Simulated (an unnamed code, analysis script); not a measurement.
Entries from a set of simulations; values are calculated unless marked as measured.

## Easy axis and orbital moments of MnTlO2

Symmetry: P-3m1, No. 164, trigonal system. The conventional cell has a = 3.611 Å, b = 3.611 Å, c = 6.983 Å, α = 90.00°, β = 90.00°, γ = 120.00°. Mn has 6 O at 2.45 Å nearest. Nearest to Tl lie 6 O at 3.04 Å. Nearest to O lie 3 Mn at 2.45 Å. Invented: TlCrTe2 (P-3m1) with Mn for Cr, O for Te. Farther neighbours and most contacts between anions are not listed.

```yaml
method: RPBE with U = 4 eV on Mn d, PAW (library files); spinors with self-consistent spin–orbit coupling, one run a direction (and 4 further levels or steps)
program: the unnamed code and analysis script 1
settings_of_one_run: cutoff 420 eV, 12×12×6 k-mesh, Gaussian occupations, smearing width 0.02 eV, starting moments 4.42 0 0 0 μB
cost: 10 runs, 37 min in all on 1 thread of Arm Neoverse N1, shared host (the runs of this entry)
notes: The structure was built from a prototype and need not be the compound’s stable phase. The program’s warnings: filled band counts differ across k points. All of this holds for the ferromagnetic order, the only one run; whether the real compound orders so, or at all, is not tested, and the easy axis hangs on it.
easy_direction_among_those_tried_spin_orbit_part: [001]
hardest_less_easiest_direction_mesh_12x12x6: 0.149 meV a cell of 4 atoms
orbital_moment_of_mn_no_1_along_its_axis_moments_001: -7.0e-4 μB
```

The easy direction among those tried is [001], by 0.149 meV a cell against the hardest one tried, on the mesh 12x12x6. All levels agree on the spin–orbit part's easy direction.

[Logs and program files are shortened in this print: banners, set-up blocks, solver, clock and traceback lines can be left out without a mark of their own.]

[Logs are printed without paths, hosts, clocks, repeated set-up lines and the standing remarks that a program may print on its own settings, such as how far it seeks lower states.]

[Hosts, paths, dates, database ids (printed as entryN), source tags and the programs' standing remarks are cut or masked in the printed files.]
